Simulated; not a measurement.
# Tl: what the settings do to the optical spectrum

Settings are changed, step by step, from a base run on Tl.

Calculated with an electronic-structure code; DFT, PBE, plane-wave PAW, default files, scalar-relativistic, independent-particle optical response without local fields.

Most raw output is cut from this account.

## (1) The starting structure

Symmetry: P6_3/mmc, No. 194, hexagonal system. Conventional cell: a = 3.456 Å, b = 3.456 Å, c = 5.525 Å, α = 90.00°, β = 90.00°, γ = 120.00°. Tl has 12 Tl at 3.41 to 3.46 Å nearest.

Coordinates:

```cif
data_structure
_symmetry_space_group_name_H-M 'P6_3/mmc'
_symmetry_Int_Tables_number 194
_cell_length_a 3.4560
_cell_length_b 3.4560
_cell_length_c 5.5250
_cell_angle_alpha 90.000
_cell_angle_beta 90.000
_cell_angle_gamma 120.000
_cell_volume 57.15
loop_
_atom_site_label
_atom_site_type_symbol
_atom_site_symmetry_multiplicity
_atom_site_Wyckoff_symbol
_atom_site_fract_x
_atom_site_fract_y
_atom_site_fract_z
_atom_site_occupancy
Tl1 Tl 2 c 0.66667 0.33333 0.75000 1
```

## (2) Spectrum

The spectrum is a sum over vertical transitions between filled and empty bands at the fixed density, so many empty bands are needed.

File input.yaml:

```yaml
crystal:
  lattice:
    - [3.456, 0.0, 0.0]
    - [-1.728, 2.9929837955, 0.0]
    - [0.0, 0.0, 5.525]
  atoms:
    - { symbol: Tl, position: [0.6666666667, 0.3333333333, 0.75] }
    - { symbol: Tl, position: [0.3333333333, 0.6666666667, 0.25] }
kpoints:
  mp_grid: { grid: [10, 10, 6] }
scf:
  occupations: { method: fermi_dirac, width: 0.05 }
hamiltonian:
  xc: pbe
  pseudopotentials: { kind: paw }
output:
  optics:
    e_range: [0, 20]
    de: 0.05
    sigma: 0.1
    drude_damping: 0.05
    nscf_kmesh: { grid: [12, 12, 6] }
    bands: { spectra_wanted_up_to: 20 }
```

Run with:

```console
> dft run input.yaml --threads 4 --pin off --max-ram 8192MiB --backend cpu --events-out ev --progress --plain --runs-dir out
```

Wall time 71 s (4 threads of Arm Neoverse V1, shared host); peak memory 0.97 GiB.

Read-outs, printed or worked out from the files:

| Item | Value |
| --- | --- |
| main peak of the optical conductivity above 1 eV, first axis | 1.519 eV |
| centre of weight of the strongest loss peak in the window | 9.836 eV |
| Drude plasma energy, first axis | 7.414 eV |
| bands summed | 45 |
| spectra valid up to | 30.90 eV |
| program's estimate of the k-sum error in Im epsilon | 0.33 % |
| electrons in the f-sum | 24.77 |

The Im ε has structure finer than the step of the table below, so its rows give means over 1 eV, whole bins alone (the curve runs from 0.3 to 20 eV). Peaks (eV: height): E ∥ x or y 1.4: 50.7; E ∥ z 2.1: 22.5.

Im ε against photon energy; means over each step:

| photon energy (eV) | E ∥ x or y | E ∥ z |
| --- | --- | --- |
| 1 | 45.5 | 34.3 |
| 2 | 25.3 | 20.6 |
| 3 | 5.85 | 5.10 |
| 4 | 3.36 | 2.99 |
| 5 | 3.63 | 2.83 |
| 6 | 2.08 | 2.21 |
| 7 | 1.37 | 1.35 |
| 8 | 0.967 | 0.795 |
| 9 | 0.582 | 0.481 |
| 10 | 0.372 | 0.391 |
| 11 | 0.478 | 0.515 |
| 12 | 0.976 | 0.979 |
| 13 | 0.864 | 0.883 |
| 14 | 0.795 | 0.767 |
| 15 | 0.810 | 0.867 |
| 16 | 0.789 | 0.825 |
| 17 | 0.762 | 0.711 |
| 18 | 0.825 | 0.670 |
| 19 | 0.630 | 0.528 |

## (3) Functional LDA

Another local or semilocal functional on the same cell shows how much of the result is the choice of functional.

This step: DFT, LDA, plane-wave PAW, default files, scalar-relativistic, independent-particle optical response without local fields.

input.yaml: that of step 2 with these lines changed.

```diff
@@ -13,3 +13,3 @@
 hamiltonian:
-  xc: pbe
+  xc: lda
   pseudopotentials: { kind: paw }
```

Run time: 70 s. Hardware: 4 threads; peak memory 0.98 GiB; 4.6 min of CPU time.

Numbers from this step:

* centre of weight of the strongest loss peak in the window: 9.786 eV
* Drude plasma energy, first axis: 7.357 eV
* spectra valid up to: 30.96 eV
* program's estimate of the k-sum error in Im epsilon: 0.32 %
* electrons in the f-sum: 24.87

The Im ε, E ∥ x or y has structure finer than the step of the table below, so its rows give means over 0.5 eV, whole bins alone (the curve runs from 0.3 to 20 eV). Peaks (eV: height): base run 1.40: 50.7; functional LDA 1.40: 49.5.

The runs together, line E ∥ x or y. The Im ε, E ∥ x or y by photon energy; means over each step:

```csv
photon energy (eV),base run,functional LDA
1.0,42.7,42.2
1.5,46.3,45.3
2.0,21.8,21.8
2.5,11.7,11.9
3.0,5.51,5.62
3.5,2.90,2.88
4.0,3.26,3.03
4.5,4.21,4.22
5.0,3.72,3.81
5.5,2.71,2.80
6.0,2.03,2.12
6.5,1.70,1.75
7.0,1.35,1.41
7.5,1.10,1.15
8.0,0.983,1.02
8.5,0.782,0.816
9.0,0.568,0.591
9.5,0.442,0.461
10.0,0.370,0.386
10.5,0.322,0.337
11.0,0.399,0.545
11.5,0.889,1.00
12.0,1.01,1.01
12.5,0.921,0.951
13.0,0.870,0.862
13.5,0.787,0.807
14.0,0.808,0.821
14.5,0.777,0.799
15.0,0.820,0.843
15.5,0.820,0.832
16.0,0.787,0.796
16.5,0.764,0.776
17.0,0.761,0.782
17.5,0.782,0.823
18.0,0.833,0.858
18.5,0.816,0.794
19.0,0.619,0.563
19.5,0.461,0.430
```

The conductivity's main peak above 1 eV stays at 1.52 eV, the Drude plasma energy along the first axis goes from 7.41 to 7.36 eV and the centre of weight of the strongest loss peak goes from 9.84 to 9.79 eV, at about the same cost.

## (4) Functional r2SCAN

r2SCAN is a meta-GGA; through the kinetic-energy density it tends to open gaps somewhat over a GGA.

This step: DFT, r2SCAN, plane-wave PAW, default files, scalar-relativistic, independent-particle optical response without local fields.

input.yaml: that of step 3 with these lines changed.

```diff
@@ -13,3 +13,3 @@
 hamiltonian:
-  xc: lda
+  xc: r2scan
   pseudopotentials: { kind: paw }
```

Run time: 85 s. Hardware: 4 threads; peak memory 1.1 GiB.

Read-outs, printed or worked out from the files:

| Property | Result |
| --- | --- |
| main peak of the optical conductivity above 1 eV, first axis | 1.572 eV |
| centre of weight of the strongest loss peak in the window | 10.22 eV |
| Drude plasma energy, first axis | 7.477 eV |
| spectra valid up to | 32.18 eV |
| program's estimate of the k-sum error in Im epsilon | 0.34 % |
| electrons in the f-sum | 25.96 |

The Im ε, E ∥ x or y has structure finer than the step of the table below, so its rows give means over 0.5 eV, whole bins alone (the curve runs from 0.3 to 20 eV). Peaks (eV: height): base run 1.40: 50.7; functional r2SCAN 1.45: 47.6.

The runs together, line E ∥ x or y. Im ε, E ∥ x or y against photon energy; means over each step:

```
photon energy (eV)  base run  functional r2SCAN
               1.0      42.7               40.1
               1.5      46.3               44.4
               2.0      21.8               23.7
               2.5      11.7               13.1
               3.0      5.51               6.35
               3.5      2.90               3.12
               4.0      3.26               2.51
               4.5      4.21               3.78
               5.0      3.72               3.86
               5.5      2.71               3.23
               6.0      2.03               2.32
               6.5      1.70               1.83
               7.0      1.35               1.57
               7.5      1.10               1.25
               8.0     0.983               1.06
               8.5     0.782              0.948
               9.0     0.568              0.720
               9.5     0.442              0.533
              10.0     0.370              0.429
              10.5     0.322              0.367
              11.0     0.399              0.323
              11.5     0.889              0.338
              12.0      1.01              0.774
              12.5     0.921              0.982
              13.0     0.870              0.892
              13.5     0.787              0.869
              14.0     0.808              0.774
              14.5     0.777              0.777
              15.0     0.820              0.761
              15.5     0.820              0.768
              16.0     0.787              0.798
              16.5     0.764              0.772
              17.0     0.761              0.744
              17.5     0.782              0.731
              18.0     0.833              0.735
              18.5     0.816              0.779
              19.0     0.619              0.810
              19.5     0.461              0.750
```

The conductivity's main peak above 1 eV goes from 1.52 to 1.57 eV, the Drude plasma energy along the first axis goes from 7.41 to 7.48 eV and the centre of weight of the strongest loss peak goes from 9.84 to 10.2 eV, at about the same cost.

## (5) Spin-orbit coupling

Spin-orbit coupling splits p, d and f bands, most on heavy atoms, and doubles the states to solve for.

This step: DFT, PBE, plane-wave PAW, default files, with spin-orbit coupling, independent-particle optical response without local fields.

input.yaml: that of step 4 with these lines changed.

```diff
@@ -13,4 +13,7 @@
 hamiltonian:
-  xc: r2scan
-  pseudopotentials: { kind: paw }
+  xc: pbe
+  pseudopotentials: { kind: paw_fr }
+magnetization:
+  noncollinear: true
+  spin_orbit: true
 output:
```

It took 5.6 min on 4 threads; peak memory 2.1 GiB.

Read-outs, printed or worked out from the files:

| Quantity | Value |
| --- | --- |
| main peak of the optical conductivity above 1 eV, first axis | 1.295 eV |
| centre of weight of the strongest loss peak in the window | 9.572 eV |
| Drude plasma energy, first axis | 6.785 eV |
| bands summed | 90 |
| spectra valid up to | 30.68 eV |
| program's estimate of the k-sum error in Im epsilon | 0.48 % |
| electrons in the f-sum | 24.74 |

The Im ε, E ∥ x or y has structure finer than the step of the table below, so its rows give means over 0.5 eV, whole bins alone (the curve runs from 0.3 to 20 eV). Peaks (eV: height): base run 1.40: 50.7; spin-orbit coupling 1.25: 60.6.

The runs together, line E ∥ x or y. The Im ε, E ∥ x or y by photon energy; means over each step:

```
photon energy (eV)  base run  spin-orbit coupling
               1.0      42.7                 58.0
               1.5      46.3                 42.4
               2.0      21.8                 20.2
               2.5      11.7                 13.3
               3.0      5.51                 7.34
               3.5      2.90                 3.89
               4.0      3.26                 4.64
               4.5      4.21                 4.35
               5.0      3.72                 3.17
               5.5      2.71                 2.96
               6.0      2.03                 2.36
               6.5      1.70                 1.84
               7.0      1.35                 1.42
               7.5      1.10                 1.18
               8.0     0.983                 1.01
               8.5     0.782                0.804
               9.0     0.568                0.596
               9.5     0.442                0.477
              10.0     0.370                0.458
              10.5     0.322                0.735
              11.0     0.399                0.833
              11.5     0.889                0.732
              12.0      1.01                0.805
              12.5     0.921                0.774
              13.0     0.870                0.964
              13.5     0.787                0.857
              14.0     0.808                0.809
              14.5     0.777                0.868
              15.0     0.820                0.829
              15.5     0.820                0.820
              16.0     0.787                0.784
              16.5     0.764                0.789
              17.0     0.761                0.843
              17.5     0.782                0.870
              18.0     0.833                0.747
              18.5     0.816                0.561
              19.0     0.619                0.515
              19.5     0.461                0.586
```

The conductivity's main peak above 1 eV goes from 1.52 to 1.29 eV, the Drude plasma energy along the first axis goes from 7.41 to 6.78 eV and the centre of weight of the strongest loss peak goes from 9.84 to 9.57 eV, at 4.7 times the base run's time.

## (6) The ladder

Times are for 4 threads of Arm Neoverse V1, shared host. Results by setting:

```
no.                  run  Drude plasma energy, first axis (eV)  main peak of the optical conductivity above 1 eV, first axis (eV)  centre of weight of the strongest loss peak in the window (eV)     time  memory (GiB)
  1             spectrum                                 7.414                                                              1.519                                                           9.836     71 s          0.97
  2       functional LDA                                 7.357                                                              1.519                                                           9.786     70 s          0.98
  3    functional r2SCAN                                 7.477                                                              1.572                                                           10.22     85 s           1.1
  4  spin-orbit coupling                                 6.785                                                              1.295                                                           9.572  5.6 min           2.1
```

## (7) Results

```json
{"main peak of the optical conductivity above 1 eV, first axis": "1.52 eV", "Drude plasma energy, first axis": "7.41 eV", "centre of weight of the strongest loss peak in the window, first axis": "9.84 eV"}
```

What this shows: The Drude plasma energy along the first axis moves most in “spin-orbit coupling” (-8 %). It changes by under 1 % in “functional r2SCAN” and “functional LDA”. Along x the bare Drude plasma energy is 7.4 eV; Re ε first rises through zero at 9.79 eV, higher, since interband strength adds to the carriers'. Across the runs of step 6 the Drude plasma energy, first axis runs from 6.78 eV (spin-orbit coupling) to 7.48 eV (functional r2SCAN), while the wall time spans a factor of 4.8. In the base run ε includes the program's bounded estimate of what the bands above those summed add. The carriers' damping of 0.05 eV is typed, not computed; at 0.8 eV the carriers give 13 % of Im ε along the first axis; the rest comes from the sum over bands, which at low energy also holds close bands and the noise of the mesh. Spin-orbit coupling is left out of the base run although heavy atoms are present. The Fermi-Dirac width of 0.05 eV acts as an electron temperature of 580 K in the carriers' term.

[Logs are printed without paths, hosts, clocks, repeated set-up lines and the standing remarks that a program may print on its own settings, such as how far it seeks lower states.]

[Hosts, paths, dates, database ids (printed as entryN), source tags and the programs' standing remarks are cut or masked in the printed files.]
